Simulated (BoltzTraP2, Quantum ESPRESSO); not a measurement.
# ZnS: band edges, effective masses and transport, part 3 of 5

Wanted: the gap, valleys, effective masses and constant-relaxation-time transport of ZnS.

Quantum ESPRESSO 7.5; DFT PBEsol, scalar-relativistic, plane waves, PseudoDojo norm-conserving pseudopotentials.

So far, gap on the ground-state mesh (eV): step 2 (a first look on a coarse mesh) 1.97; step 3 (ground state) 1.98.

The database entry behind the starting cell differs from later determinations by our own check (about 0.1 % short), so it need not match the best structure at ambient conditions.

### Step 4. Bands over the whole zone

Transport needs the bands over the whole zone. They are solved at fixed density on 22×22×22 points, with empty bands.

Contents of nscf.in:

```
&control
  verbosity = 'high'
   calculation = 'nscf'
   prefix = 'x'
   outdir = './tmp'
   pseudo_dir = './pseudo'
/
&system
  nbnd = 21
   ibrav = 0
   nat = 2
   ntyp = 2
   ecutwfc = 84.0
   occupations = 'fixed'
/
&electrons
  diago_full_acc = .true.
  diago_thr_init = 1.0d-9
   conv_thr = 1.0d-12
   mixing_beta = 0.7
   electron_maxstep = 100
/
ATOMIC_SPECIES
 Zn     65.3800  Zn.upf
 S      32.0600  S.upf
CELL_PARAMETERS angstrom
     0.000000000    2.702000000    2.702000000
     2.702000000    0.000000000    2.702000000
     2.702000000    2.702000000    0.000000000
ATOMIC_POSITIONS crystal
 Zn     0.750000000   0.750000000   0.750000000
 S      0.000000000   0.000000000   0.000000000
K_POINTS automatic
 22 22 22 0 0 0
```

Launch:

```bash
OMP_NUM_THREADS=1 mpirun -n 8 pw.x -nk 8 -in nscf.in > nscf.out
```

The log of the run:

```text
[banner, memory and clock lines left out]
Program PWSCF v.7.5

     Atomic positions and unit cell read from directory:
     ./tmp/x.save/

     Message from routine setup:
     using ibrav=0 with symmetry is DISCOURAGED, use correct ibrav instead

     G-vector sticks info

     bravais-lattice index     =            0
     lattice parameter (alat)  =       7.2210  a.u.
     unit-cell volume          =     266.2457 (a.u.)^3
     number of atoms/cell      =            2
     number of atomic types    =            2
     number of electrons       =        26.00
     number of Kohn-Sham states=           21
     kinetic-energy cutoff     =      84.0000  Ry
     charge density cutoff     =     336.0000  Ry
     Exchange-correlation= PBESOL
                           (   1   4  10   8   0   0   0)

     celldm(1)=   7.221031  celldm(2)=   0.000000  celldm(3)=   0.000000
     celldm(4)=   0.000000  celldm(5)=   0.000000  celldm(6)=   0.000000

     crystal axes: (cart. coord. in units of alat)
               a(1) = (   0.000000   0.707107   0.707107 )
               a(2) = (   0.707107   0.000000   0.707107 )
               a(3) = (   0.707107   0.707107   0.000000 )

     reciprocal axes: (cart. coord. in units 2 pi/alat)
               b(1) = ( -0.707107  0.707107  0.707107 )
               b(2) = (  0.707107 -0.707107  0.707107 )
               b(3) = (  0.707107  0.707107 -0.707107 )

     PseudoPot. # 1 for Zn read from file:
     ./pseudo/Zn.upf
     Pseudo is Norm-conserving + core correction, Zval = 20.0
     Using radial grid of 1312 points,  6 beta functions with:
                l(1) =   0
                l(2) =   0
                l(3) =   1
                l(4) =   1
                l(5) =   2
                l(6) =   2

     PseudoPot. # 2 for S  read from file:
     ./pseudo/S.upf
     Pseudo is Norm-conserving + core correction, Zval =  6.0
     Using radial grid of 1146 points,  6 beta functions with:
                l(1) =   0
                l(2) =   0
                l(3) =   1
                l(4) =   1
                l(5) =   2
                l(6) =   2

     atomic species   valence    mass     pseudopotential
     Zn               20.00    65.38000     Zn( 1.00)
     S                 6.00    32.06000     S ( 1.00)

     24 Sym. Ops. (no inversion) found

   Cartesian axes

     site n.     atom                  positions (alat units)
         1        Zn     tau(   1) = (   1.0606602   1.0606602   1.0606602  )
         2        S      tau(   2) = (   0.0000000   0.0000000   0.0000000  )

   Crystallographic axes

     site n.     atom                  positions (cryst. coord.)
         1        Zn     tau(   1) = (  0.7500000  0.7500000  0.7500000  )
         2        S      tau(   2) = (  0.0000000  0.0000000  0.0000000  )

     number of k points=   328
                       cart. coord. in units 2pi/alat
        k(    1) = (   0.0000000   0.0000000   0.0000000), wk =   0.0001878
        k(    2) = (   0.0321412   0.0321412  -0.0321412), wk =   0.0015026
        k(    3) = (   0.0642824   0.0642824  -0.0642824), wk =   0.0015026
        k(    4) = (   0.0964237   0.0964237  -0.0964237), wk =   0.0015026
        k(    5) = (   0.1285649   0.1285649  -0.1285649), wk =   0.0015026
        k(    6) = (   0.1607061   0.1607061  -0.1607061), wk =   0.0015026
        [...]

                       cryst. coord.
        k(    1) = (   0.0000000   0.0000000   0.0000000), wk =   0.0001878
        k(    2) = (   0.0000000   0.0000000   0.0454545), wk =   0.0015026
        k(    3) = (   0.0000000   0.0000000   0.0909091), wk =   0.0015026
        k(    4) = (  -0.0000000  -0.0000000   0.1363636), wk =   0.0015026
        k(    5) = (   0.0000000   0.0000000   0.1818182), wk =   0.0015026
        k(    6) = (  -0.0000000  -0.0000000   0.2272727), wk =   0.0015026
        [...]

     Dense  grid:    27581 G-vectors     FFT dimensions: (  45,  45,  45)

     Dynamical RAM for                 wfc:       1.11 MB

     Dynamical RAM for     wfc (w. buffer):       1.11 MB

     Dynamical RAM for           str. fact:       0.84 MB

     Dynamical RAM for           local pot:       0.00 MB

     Dynamical RAM for          nlocal pot:       1.90 MB

     Dynamical RAM for                qrad:       2.94 MB

     Dynamical RAM for          rho,v,vnew:       3.35 MB

     Dynamical RAM for           G-vectors:       1.79 MB

     Dynamical RAM for          h,s,v(r/c):       0.08 MB

     Dynamical RAM for          <psi|beta>:       0.01 MB

     Dynamical RAM for                 psi:       2.22 MB

     Dynamical RAM for                hpsi:       2.22 MB

     Dynamical RAM for      wfcinit/wfcrot:       2.23 MB

     The potential is recalculated from file :
     ./tmp/x.save/charge-density

     Starting wfcs are   14 randomized atomic wfcs +    7 random wfcs

     Band Structure Calculation
     Davidson diagonalization with overlap

     Computing kpt #:     1  of    41 on this pool

     Computing kpt #:     2  of    41 on this pool

     Computing kpt #:     3  of    41 on this pool

     Computing kpt #:     4  of    41 on this pool

     Computing kpt #:     5  of    41 on this pool

     Computing kpt #:     6  of    41 on this pool

     Computing kpt #:     7  of    41 on this pool

     Computing kpt #:     8  of    41 on this pool

     Computing kpt #:     9  of    41 on this pool

     Computing kpt #:    10  of    41 on this pool

     Computing kpt #:    11  of    41 on this pool

     Computing kpt #:    12  of    41 on this pool

     Computing kpt #:    13  of    41 on this pool

     Computing kpt #:    14  of    41 on this pool

     Computing kpt #:    15  of    41 on this pool

     Computing kpt #:    16  of    41 on this pool

[...]
Computing kpt #:    34  of    41 on this pool

     Computing kpt #:    35  of    41 on this pool

     Computing kpt #:    36  of    41 on this pool

     Computing kpt #:    37  of    41 on this pool

     Computing kpt #:    38  of    41 on this pool

     Computing kpt #:    39  of    41 on this pool

     Computing kpt #:    40  of    41 on this pool

     Computing kpt #:    41  of    41 on this pool

     ethr =  1.00E-09,  avg # of iterations = 26.3

     End of band structure calculation

          k = 0.0000 0.0000 0.0000 (  3479 PWs)   bands (ev):

  -117.3866 -71.7068 -71.7068 -71.7068  -5.9436   0.8383   0.8383   0.8383
     1.3359   1.3359   7.2062   7.2062   7.2062   9.1818  13.4878  13.4878
    13.4878  18.7783  18.7783  18.8647  21.5692

          k = 0.0321 0.0321-0.0321 (  3485 PWs)   bands (ev):

  -117.3866 -71.7068 -71.7068 -71.7068  -5.9275   0.8378   0.8413   0.8413
     1.3355   1.3355   6.9950   7.1849   7.1849   9.3579  13.4575  13.5257
    13.5257  18.6606  18.6606  19.0062  21.4064

          k = 0.0643 0.0643-0.0643 (  3473 PWs)   bands (ev):

  -117.3866 -71.7069 -71.7068 -71.7068  -5.8800   0.8372   0.8498   0.8498
     1.3347   1.3347   6.5068   7.1239   7.1239   9.7326  13.3993  13.6316
    13.6316  18.3971  18.3971  19.3732  21.0799

          k = 0.0964 0.0964-0.0964 (  3476 PWs)   bands (ev):

  -117.3866 -71.7069 -71.7068 -71.7068  -5.8034   0.8387   0.8630   0.8630
     1.3340   1.3340   5.9100   7.0312   7.0312  10.1127  13.3910  13.7823
    13.7823  18.1292  18.1292  19.7085  20.9620

     [... levels at further points cut ...]
          k =-0.7071 0.3214-0.0000 (  3432 PWs)   bands (ev):

  -117.3866 -71.7070 -71.7070 -71.7069  -4.6752   0.9627   1.1206   1.2629
     1.3110   1.7367   2.5750   4.4221   4.4618  12.6663  13.1093  15.0573
    15.3353  19.5181  20.8478  21.8401  22.1102

     highest occupied, lowest unoccupied level (ev):     7.2062    9.1818

     XML data file, pseudopotentials, collected wavefunctions
```

Wall time 26 s (8 MPI ranks of Arm Neoverse V2, shared host); peak memory 0.08 GiB.

This step gave:

| Property | Result |
| --- | --- |
| gap on the band mesh | 1.976 eV |

### Step 5. Curvature at the band edges

The curvature is taken from levels at small steps around each extremum, in 13 directions and at two step lengths.

bands.in, as its differences from nscf.in of step 4:

```diff
@@ -2,3 +2,3 @@
   verbosity = 'high'
-   calculation = 'nscf'
+   calculation = 'bands'
    prefix = 'x'
@@ -32,3 +32,12 @@
  S      0.000000000   0.000000000   0.000000000
-K_POINTS automatic
- 22 22 22 0 0 0
+K_POINTS crystal
+ 106
+   0.000000000  0.000000000  0.000000000 1
+   0.000000000  0.003440293  0.003440293 1
+   0.003440293  0.000000000  0.003440293 1
+   0.003440293  0.003440293  0.000000000 1
+   0.002432655  0.002432655  0.004865309 1
+  -0.002432655  0.002432655  0.000000000 1
+   0.002432655  0.004865309  0.002432655 1
+  -0.002432655  0.000000000  0.002432655 1
+      [... 98 more points cut here ...]
```

Launch:

```bash
OMP_NUM_THREADS=1 mpirun -n 8 pw.x -nk 8 -in bands.in > bands.out
```

The log of the run:

```text
[banner, memory and clock lines left out]
Program PWSCF v.7.5

     Atomic positions and unit cell read from directory:
     ./tmp/x.save/

     Message from routine setup:
     using ibrav=0 with symmetry is DISCOURAGED, use correct ibrav instead

     G-vector sticks info

     bravais-lattice index     =            0
     lattice parameter (alat)  =       7.2210  a.u.
     unit-cell volume          =     266.2457 (a.u.)^3
     number of atoms/cell      =            2
     number of atomic types    =            2
     number of electrons       =        26.00
     number of Kohn-Sham states=           21
     kinetic-energy cutoff     =      84.0000  Ry
     charge density cutoff     =     336.0000  Ry
     Exchange-correlation= PBESOL
                           (   1   4  10   8   0   0   0)

     celldm(1)=   7.221031  celldm(2)=   0.000000  celldm(3)=   0.000000
     celldm(4)=   0.000000  celldm(5)=   0.000000  celldm(6)=   0.000000

     crystal axes: (cart. coord. in units of alat)
               a(1) = (   0.000000   0.707107   0.707107 )
               a(2) = (   0.707107   0.000000   0.707107 )
               a(3) = (   0.707107   0.707107   0.000000 )

     reciprocal axes: (cart. coord. in units 2 pi/alat)
               b(1) = ( -0.707107  0.707107  0.707107 )
               b(2) = (  0.707107 -0.707107  0.707107 )
               b(3) = (  0.707107  0.707107 -0.707107 )

     PseudoPot. # 1 for Zn read from file:
     ./pseudo/Zn.upf
     Pseudo is Norm-conserving + core correction, Zval = 20.0
     Using radial grid of 1312 points,  6 beta functions with:
                l(1) =   0
                l(2) =   0
                l(3) =   1
                l(4) =   1
                l(5) =   2
                l(6) =   2

     PseudoPot. # 2 for S  read from file:
     ./pseudo/S.upf
     Pseudo is Norm-conserving + core correction, Zval =  6.0
     Using radial grid of 1146 points,  6 beta functions with:
                l(1) =   0
                l(2) =   0
                l(3) =   1
                l(4) =   1
                l(5) =   2
                l(6) =   2

     atomic species   valence    mass     pseudopotential
     Zn               20.00    65.38000     Zn( 1.00)
     S                 6.00    32.06000     S ( 1.00)

     24 Sym. Ops. (no inversion) found

   Cartesian axes

     site n.     atom                  positions (alat units)
         1        Zn     tau(   1) = (   1.0606602   1.0606602   1.0606602  )
         2        S      tau(   2) = (   0.0000000   0.0000000   0.0000000  )

   Crystallographic axes

     site n.     atom                  positions (cryst. coord.)
         1        Zn     tau(   1) = (  0.7500000  0.7500000  0.7500000  )
         2        S      tau(   2) = (  0.0000000  0.0000000  0.0000000  )

     number of k points=   106
                       cart. coord. in units 2pi/alat
        k(    1) = (   0.0000000   0.0000000   0.0000000), wk =   0.0188679
        k(    2) = (   0.0048653  -0.0000000   0.0000000), wk =   0.0188679
        k(    3) = (  -0.0000000   0.0048653   0.0000000), wk =   0.0188679
        k(    4) = (   0.0000000  -0.0000000   0.0048653), wk =   0.0188679
        k(    5) = (   0.0034403   0.0034403   0.0000000), wk =   0.0188679
        k(    6) = (   0.0034403  -0.0034403   0.0000000), wk =   0.0188679
        [...]

                       cryst. coord.
        k(    1) = (   0.0000000   0.0000000   0.0000000), wk =   0.0188679
        k(    2) = (   0.0000000   0.0034403   0.0034403), wk =   0.0188679
        k(    3) = (   0.0034403   0.0000000   0.0034403), wk =   0.0188679
        k(    4) = (   0.0034403   0.0034403   0.0000000), wk =   0.0188679
        k(    5) = (   0.0024327   0.0024327   0.0048653), wk =   0.0188679
        k(    6) = (  -0.0024327   0.0024327  -0.0000000), wk =   0.0188679
        [...]

     Dense  grid:    27581 G-vectors     FFT dimensions: (  45,  45,  45)

     Dynamical RAM for                 wfc:       1.11 MB

     Dynamical RAM for     wfc (w. buffer):       1.11 MB

     Dynamical RAM for           str. fact:       0.84 MB

     Dynamical RAM for           local pot:       0.00 MB

     Dynamical RAM for          nlocal pot:       1.90 MB

     Dynamical RAM for                qrad:       2.94 MB

     Dynamical RAM for          rho,v,vnew:       3.35 MB

     Dynamical RAM for           G-vectors:       1.79 MB

     Dynamical RAM for          h,s,v(r/c):       0.08 MB

     Dynamical RAM for          <psi|beta>:       0.01 MB

     Dynamical RAM for                 psi:       2.22 MB

     Dynamical RAM for                hpsi:       2.22 MB

     Dynamical RAM for      wfcinit/wfcrot:       2.23 MB

     The potential is recalculated from file :
     ./tmp/x.save/charge-density

     Starting wfcs are   14 randomized atomic wfcs +    7 random wfcs

     Band Structure Calculation
     Davidson diagonalization with overlap

     Computing kpt #:     1  of    14 on this pool

     Computing kpt #:     2  of    14 on this pool

     Computing kpt #:     3  of    14 on this pool

     Computing kpt #:     4  of    14 on this pool

     Computing kpt #:     5  of    14 on this pool

     Computing kpt #:     6  of    14 on this pool

     Computing kpt #:     7  of    14 on this pool

     Computing kpt #:     8  of    14 on this pool

     Computing kpt #:     9  of    14 on this pool

     Computing kpt #:    10  of    14 on this pool

     Computing kpt #:    11  of    14 on this pool

     Computing kpt #:    12  of    14 on this pool

     Computing kpt #:    13  of    14 on this pool

     Computing kpt #:    14  of    14 on this pool

     ethr =  1.00E-09,  avg # of iterations = 38.4

     End of band structure calculation

          k = 0.0000 0.0000 0.0000 (  3479 PWs)   bands (ev):

  -117.3866 -71.7068 -71.7068 -71.7068  -5.9436   0.8383   0.8383   0.8383
     1.3359   1.3359   7.2062   7.2062   7.2062   9.1818  13.4878  13.4878
    13.4878  18.7783  18.7783  18.8647  21.5692

          k = 0.0049-0.0000 0.0000 (  3479 PWs)   bands (ev):

  -117.3866 -71.7068 -71.7068 -71.7068  -5.9435   0.8383   0.8383   0.8383
     1.3358   1.3359   7.2048   7.2058   7.2058   9.1834  13.4871  13.4883
    13.4883  18.7762  18.7784  18.8658  21.5696

          k =-0.0000 0.0049 0.0000 (  3479 PWs)   bands (ev):

  -117.3866 -71.7068 -71.7068 -71.7068  -5.9435   0.8383   0.8383   0.8383
     1.3358   1.3359   7.2048   7.2058   7.2058   9.1834  13.4871  13.4883
    13.4883  18.7762  18.7784  18.8658  21.5696

          k = 0.0000-0.0000 0.0049 (  3479 PWs)   bands (ev):

  -117.3866 -71.7068 -71.7068 -71.7068  -5.9435   0.8383   0.8383   0.8383
     1.3358   1.3359   7.2048   7.2058   7.2058   9.1834  13.4871  13.4883
    13.4883  18.7762  18.7784  18.8658  21.5696

     [... levels at further points cut ...]
          k = 0.0105-0.0105-0.0105 (  3479 PWs)   bands (ev):

  -117.3866 -71.7068 -71.7068 -71.7068  -5.9419   0.8382   0.8386   0.8386
     1.3358   1.3358   7.1815   7.2038   7.2038   9.2028  13.4843  13.4919
    13.4919  18.7646  18.7646  18.8803  21.5499

     XML data file, pseudopotentials, collected wavefunctions
```

Elapsed: 8.8 s, on 8 MPI ranks; peak memory 0.09 GiB.

Numbers from this step:

```
gap                             : 1.976 eV
least direct gap at the extrema : 1.976 eV
```

Principal masses from central differences at 0.008 and 0.03 1/Å; none where several bands meet, where no mass tensor could be fitted or where the gap at the point is too small for a parabola; 0.04 and 0.08 1/Å away from Γ, where the plane-wave count jumps with k. Band extrema:

```
      band  point  k1  k2  k3  valleys in the zone  degeneracy  E - E_VBM (eV)  direct gap there (eV)  m1 (m_e)  m2 (m_e)  m3 (m_e)  DOS mass of one valley (m_e)  conductivity mass (m_e)  non-parabolicity (1/eV)
conduction      Γ   0   0   0                    1           1           1.976                  1.976     0.162     0.162     0.162                         0.162                    0.162                        -
   valence      Γ   0   0   0                    1           3               0                  1.976         -         -         -                             -                        -                        -
```

Cartesian directions of the cell. Directional masses, by row:

```
      band  point  branch from the edge  offset from the edge (eV)  m along 100 (m_e)  m along 010 (m_e)  m along 001 (m_e)  m along 110 (m_e)  m along 101 (m_e)  m along 011 (m_e)  m along 111 (m_e)
conduction      Γ                     1                          0              0.162              0.162              0.162              0.162              0.162              0.162              0.162
   valence      Γ                     1                          0              0.686              0.686              0.686               3.53               3.53               3.53               1.48
   valence      Γ                     2                          0              0.686              0.686              0.686              0.686              0.686              0.686               1.48
   valence      Γ                     3                          0              0.176              0.176              0.176              0.146              0.146              0.146              0.138
```

Band alignment, in eV, zero at the valence-band maximum:

```
              energy (eV)
conduction Γ         1.98
   valence Γ         0.00
   valence Γ         0.00
   valence Γ         0.00
```

The refined gap is 1.976 eV, within a few meV of the value on the ground-state mesh. The valence top is threefold here, which spin–orbit coupling would split.

(Part 3 of 5 ends here.)

[Launcher and loader lines and one remark on files are left out of these logs.]

[Logs are printed without paths, hosts, clocks, repeated set-up lines and the standing remarks that a program may print on its own settings, such as how far it seeks lower states.]

[Hosts, paths, dates, database ids (printed as entryN), source tags and the programs' standing remarks are cut or masked in the printed files.]
